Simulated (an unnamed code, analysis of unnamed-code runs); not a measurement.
## Where V_S (site 2) puts its levels in the gap of SrAl2S4 (Cccm)

Wanted: the transition levels of a vacancy in SrAl2S4 (Cccm), from a cell of 56 host atoms with 1 S taken out.

Calculated with the unnamed code; place-levels on LDA runs: charge-transition levels and formation energies with image-charge correction and potential alignment at the atomic sites.

**1. Starting point**

The cell holds 55 atoms: 8 Sr, 16 Al and 31 S. Cell: a = 14.481 Å, b = 11.830 Å, c = 11.780 Å, α = 75.7°, β = 52.3°, γ = 52.0°. It derives from SrAl2S4 (space group Cccm). Nearest the centre at fractional (0.417, 0.417, 0.833): Al14 at 2.25 Å, Al12 at 2.25 Å, Sr8 at 3.07 Å, Sr6 at 3.07 Å, S49 at 3.40 Å, S52 at 3.40 Å, S48 at 3.42 Å, S28 at 3.72 Å.

Screening for the image-charge correction: ε∞ = (5.15, 4.65, 4.64), ε0 = (9.32, 8.46, 7.92), from a response run on this crystal (DFPT, PBEsol) at that run's own cell.

The cell's shortest repeat is 11.7 Å.

**2. The runs of each charge state**

Levels follow from differences of total energies between charge states, each relaxed by itself.

Each atom starts 0.08 Å or so off its site in a random direction: a symmetric start keeps its symmetry, and would miss off-centre moves and Jahn–Teller distortions. Forces are taken at the zone centre alone. The cell holds 1 electron fewer than the neutral one, with a uniform background that keeps it neutral on the whole. The electron count is odd, so at least one spin is unpaired; this run locks the moment at 1 μB.

The sampling was tested on the host first: at the k-points planned (1x1x1 Gamma-centred) its energy lies 0.005 eV an atom from the dense-mesh value, under the bound of 0.02 eV set for this test; that bounds the host's error, not the defect's.

One of the inputs; charge, spin and start change from state to state.

The input, qp1_M1.relax_smeared/input.yaml:

```yaml
crystal:
  lattice:
    - [0.0, 10.21102076, 10.2684208]
    - [5.87365829, 0.0, 10.2684208]
    - [5.87365829, 10.21102076, 0.0]
  atoms:
    - { symbol: Sr, position: [0.375, 0.875, 0.125] }
    - { symbol: Sr, position: [0.375, 0.875, 0.625] }
    - { symbol: Sr, position: [0.875, 0.375, 0.125] }
[... 3 atom lines left out ...]
    - { symbol: Sr, position: [0.625, 0.125, 0.375] }
    - { symbol: Sr, position: [0.625, 0.125, 0.875] }
    - { symbol: Al, position: [0.11832645, 0.88167355, 0.11964628] }
    - { symbol: Al, position: [0.11832645, 0.88167355, 0.61964628] }
[... 2 atom lines left out ...]
    - { symbol: Al, position: [0.38167355, 0.61832645, 0.38035372] }
[... 1 atom line left out ...]
    - { symbol: Al, position: [0.88167355, 0.11832645, 0.38035372] }
    - { symbol: Al, position: [0.88167355, 0.11832645, 0.88035372] }
[... 2 atom lines left out ...]
    - { symbol: Al, position: [0.86964628, 0.63035372, 0.36832645] }
[... 2 atom lines left out ...]
    - { symbol: Al, position: [0.13035372, 0.36964628, 0.63167355] }
[... 3 atom lines left out ...]
    - { symbol: S, position: [0.32436293, 0.67563707, 0.59183221] }
    - { symbol: S, position: [0.82436293, 0.17563707, 0.09183221] }
[... 1 atom line left out ...]
    - { symbol: S, position: [0.17563707, 0.82436293, 0.40816779] }
[... 1 atom line left out ...]
    - { symbol: S, position: [0.67563707, 0.32436293, 0.40816779] }
    - { symbol: S, position: [0.67563707, 0.32436293, 0.90816779] }
    - { symbol: S, position: [0.34183221, 0.15816779, 0.07436293] }
    - { symbol: S, position: [0.34183221, 0.15816779, 0.57436293] }
[... 4 atom lines left out ...]
    - { symbol: S, position: [0.65816779, 0.84183221, 0.42563707] }
[... 9 atom lines left out ...]
    - { symbol: S, position: [0.0833019, 0.5833019, 0.1666981] }
    - { symbol: S, position: [0.0833019, 0.5833019, 0.6666981] }
[... 2 atom lines left out ...]
    - { symbol: S, position: [0.4166981, 0.4166981, 0.3333019] }
[... 2 atom lines left out ...]
    - { symbol: S, position: [0.9166981, 0.9166981, 0.8333019] }
  supercell: [1, 1, 1]
  defects: [{ vacancy: 53 }]
total_charge: 1
basis:
  ecutwfc: 420
  xc_grid: 2
hamiltonian:
  xc: lda
kpoints:
  mp_grid: { grid: [1, 1, 1] }
magnetization:
  spin_polarized: true
  initial_magnetization: 1
  spin_locking: { lock_magnetization: hard }
scf:
  occupations: { method: fermi_dirac, width: 0.01 }
  max_iter: 80
output:
  forces: true
  charged_corrections: { epsilon: [5.15, 4.65, 4.64], static_epsilon: [9.32, 8.46, 7.92] }
relax:
  f_tol: 0.01
  max_steps: 80
  random_displacement: { amplitude: 0.08, seed: 7 }
checkpoint:
  write: "../qp1_M1.relax_smeared.run"
  compress: false
  write_wavefunctions: true
  write_every: 100000
```

Run with:

```
> dft run input.yaml --threads 4 --pin off --max-ram 7536MiB --backend cpu --events-out ev --progress --plain --runs-dir out
```

The run of this state that the levels use, under LDA:

The input, qp1_M1.point/input.yaml:

```yaml
crystal:
  checkpoint: "../qp1_M1.relax_smeared.run"
  host: checkpoint
total_charge: 1
basis:
  ecutwfc: 420
  xc_grid: 2
hamiltonian:
  xc: lda
kpoints:
  mp_grid: { grid: [1, 1, 1] }
magnetization:
  spin_polarized: true
  initial_magnetization: 1
  spin_locking: { lock_magnetization: hard }
scf:
  occupations: { method: fermi_dirac, width: 0.01 }
  max_iter: 80
output:
  forces: true
  eigenvalues: true
  charged_corrections:
    epsilon: [5.15, 4.65, 4.64]
    static_epsilon: [9.32, 8.46, 7.92]
    defect_position: [0.416698, 0.416698, 0.833302]
  eigenstates: { localisation: true }
  populations: true
  efg: {}
  band_densities: [{ bands: [v1, v1] }, { bands: [c1, c1] }]
  write_density: true
  write_potential: true
  volumetric_format: npy
checkpoint:
  write: "../qp1_M1.point.run"
  compress: false
  write_wavefunctions: false
  write_every: 100000
```

Relaxations under LDA at the zone centre alone; times on 4 threads of Intel Xeon 6975P-C (Granite Rapids), shared host:

| charge | moment (μB) | occupations | outcome | steps | largest displacement against the far atoms (Å) | time |
| --- | --- | --- | --- | --- | --- | --- |
| +1 | 1 | fermi-dirac | converged | 6 | 0.15 | 32 s |
| 0 | 0 | fermi-dirac | converged | 7 | 0.18 | 17 s |

Single points under LDA at the zone centre alone; times on 4 threads of Intel Xeon 6975P-C (Granite Rapids), shared host:

| charge | moment (μB) | occupations | outcome | time |
| --- | --- | --- | --- | --- |
| +1 | 1 | fermi-dirac | converged | 16 s |
| 0 | 0 | fermi-dirac | converged | 5.9 s |

Distances (Å) from the ideal centre to the nearest atoms after relaxation with LDA:

| charge | moment (μB) | 1. | 2. | 3. | 4. | 5. | 6. |
| --- | --- | --- | --- | --- | --- | --- | --- |
| 0 | 0 | Al 2.09 | Al 2.09 | Sr 3.12 | Sr 3.14 | S 3.37 | S 3.38 |
| +1 | 1 | Al 2.35 | Al 2.37 | Sr 3.18 | Sr 3.20 | S 3.36 | S 3.38 |

**3. place-levels, LDA**

A charged cell interacts with its images and the background, and its potential has another zero than the host's. place-levels removes the first by a point-charge model, screened by the static dielectric constant since the ions have relaxed around the charge, and the second by comparing potentials at atoms far from the defect.

The host is a run of the defect-free crystal in the same cutoffs, grids and k-points, so that basis and sampling errors cancel in part in the differences. Its band edges come from a run of the primitive cell that searches the zone for them. The host is run in a cell of 28 atoms on a matching mesh. Chemical potentials are energies per atom of S (S12 rings, Pnnm, not the stable S8 form), run with the same functional and cutoff.

The input, levels.point.yaml:

```yaml
host:
  run: host.point.run
  levels_from: { run: edges.point.run }
states: [qp1_M1.point.run, q0.point.run]
geometry_from:
  qp1_M1.point.run: qp1_M1.relax_smeared.run
  q0.point.run: q0.relax_smeared.run
  host.point.run: host.relax.run
chemical_potentials:
  S:
    energy: -869.479588
    dataset: "<sha256 of the dataset>"
epsilon: [5.15, 4.65, 4.64]
static_epsilon: [9.32, 8.46, 7.92]
vertical:
  - { from: qp1_M1.point.run, to: qp1_M1.point_neutral.run }
```

Run with:

```
> dft place-levels levels.point.yaml -- --threads 4 --pin off --max-ram 7536MiB
```

Numbers of over 12 decimals in the logs are rounded to 6 here.

Log:

```text
[... repeated set-up lines and file paths are left out, and long positions are rounded to six places ...]
(+1/0) 0.865 eV above the valence edge, 2.737 eV under the conduction edge
formation energy of charge +1: +2.647 eV with the Fermi level at the valence edge
formation energy of charge 0: +3.512 eV with the Fermi level at the valence edge
vertical +1 to 0: no energy, since no alignment is typed
  the change from vertical[0].from (qp1_M1.point.run) to vertical[0].to (qp1_M1.point_neutral.run): by its potential at epsilon [5.15, 4.65, 4.64] it stands at 0.472 0.474 0.772, with an rms radius of about 2.1 Å (1.3 1.3 1.1 Å across the planes of the cell's [...]
  edges by lda of host.levels_from (edges.point.run), its mesh sampled to repeats of 30.81 Å (the valence edge +0.041 eV and the conduction edge -0.003 eV from those of the host's own run), gap 3.602 eV; the host is sampled to repeats of 11.75 Å
  the defect's cells are sampled to repeats of 11.75 Å, like sampling
  charge +1: -62802.0059 eV with its correction of +0.051 eV, at epsilon [9.32, 8.46, 7.92], aligned at sites: -0.1753 eV, mean over 20 atomic sites at or beyond 5.87 Å from the host's site at [0.4168, 0.4168, 0.8332] by the defect at [0.4167, 0.4167, [...]
  charge 0: +0.000 eV for its dipole among its images, +0.000 omitted
  of states[0] (qp1_M1.point.run): its only k-point is the zone centre, where a defect's energies can be off by tenths of an eV or more: see "From the zone centre to a mesh" in the quickstart; [...]
  of states[1] (q0.point.run): its only k-point is the zone centre, where a defect's energies can be off by tenths of an eV or more: see "From the zone centre to a mesh" in the quickstart; [...]
  of vertical[0].from (qp1_M1.point.run): its only k-point is the zone centre, where a defect's energies can be off by tenths of an eV or more: see "From the zone centre to a mesh" in the quickstart; [...]
  of vertical[0].to (qp1_M1.point_neutral.run): its only k-point is the zone centre, where a defect's energies can be off by tenths of an eV or more: see "From the zone centre to a mesh" in the quickstart; [...]
```

It took 0.15 s on 4 threads of Intel Xeon 6975P-C (Granite Rapids), shared host.

Levels between the charges placed, in eV above the valence top:

|  | gap (eV) | (+1/0) |
| --- | --- | --- |
| LDA | 3.60 | 0.86 |

Corrections by state:

| charge | moment (μB) | image terms and alignment (eV) | band filling (eV) | ε used | over the lowest of its charge, as the program ranks them, band filling apart (eV) |
| --- | --- | --- | --- | --- | --- |
| +1 | 1.0 | 0.051 | - | principal values (7.92, 8.46, 9.32) | 0.000 |
| 0 | 0.0 | 0.000 | - | - | 0.000 |

The charged structures listed were also run neutral, and place-levels reads from each pair, by the potential or the spins, how wide the charge is by which they differ; that can be the carrier of either run.

| charge | rms radius (Å) | spread where it is widest against the cell (Å) | wide from (Å) | reading |
| --- | --- | --- | --- | --- |
| +1 | 2.1 | 1.31 | 1.58 | narrow |

The neutral runs of these pairs need not share the spin of the lowest neutral state, and very wide values only mean spread over the cell.

From the program's caveats on the states, each cut to its opening words:

- charge +1 (1 μB), 0: its only k-point is the zone centre, where a defect's energies can be off by tenths of an eV or more
- charge +1 (1 μB): its displacements don't fall off away from the defect: farther atoms stand 0.028 Å off the host's places
- charge 0: its displacements don't fall off away from the defect: farther atoms stand 0.019 Å off the host's places

Chemical potentials of the elements' reference phases, run alike. Formation energy by charge state (elemental references; gap 3.60 eV):

| charge | at valence top (eV) | at conduction bottom (eV) | correction included (eV) |
| --- | --- | --- | --- |
| +1 | 2.65 | 6.25 | 0.05 |
| 0 | 3.51 | 3.51 | 0.00 |

(Fermi level (eV), lowest formation energy (eV)): (0.00, 2.65), (0.33, 2.97), (0.65, 3.30), (0.98, 3.51), (1.31, 3.51), (1.64, 3.51), (1.97, 3.51), (2.29, 3.51), (2.62, 3.51), (2.95, 3.51), (3.28, 3.51), (3.60, 3.51)

**4. Summary of results**

```json
{
  "gap of the host": "3.60 eV (LDA)",
  "level (plus 1/0)": "0.86 eV above the valence top",
  "lowest of the charges placed, just above the valence top (0.02 eV)": "+1",
  "lowest of the charges placed, just below the conduction bottom (0.02 eV)": "0",
  "lowest formation energy at mid-gap of the charges run, elemental references": "3.51 eV"
}
```

**Reading.** Of the charges placed (0 and +1), the lowest changes at 0.86 eV (+1/0) above the valence top, in a gap of 3.60 eV. Charges above +1 and below 0 were not placed, so these runs say nothing of levels that involve them. States placed: +1 at 1 μB; 0 at 0 μB. Other spin states or structures, where not listed, weren't placed. What this leaves open: sampling at the zone centre alone can move energies of charged and open-shell states by tenths of an eV or more in cells of this size; LDA makes the gap too small and tends to spread out bound carriers.

[Logs are printed without paths, hosts, clocks, repeated set-up lines and the standing remarks that a program may print on its own settings, such as how far it seeks lower states.]

[Hosts, paths, dates, database ids (printed as entryN), source tags and the programs' standing remarks are cut or masked in the printed files.]

[Where a table of states has a column of steps, it counts the stored structures, which are thinned; the runs took as many ionic steps or more.]

[A defect's name tells the site on which it was built; relaxed atoms can leave that site.]

[For some hosts the program warned that the k-mesh of the response run may be too coarse for force constants and the static dielectric constant; such warnings are not shown here.]
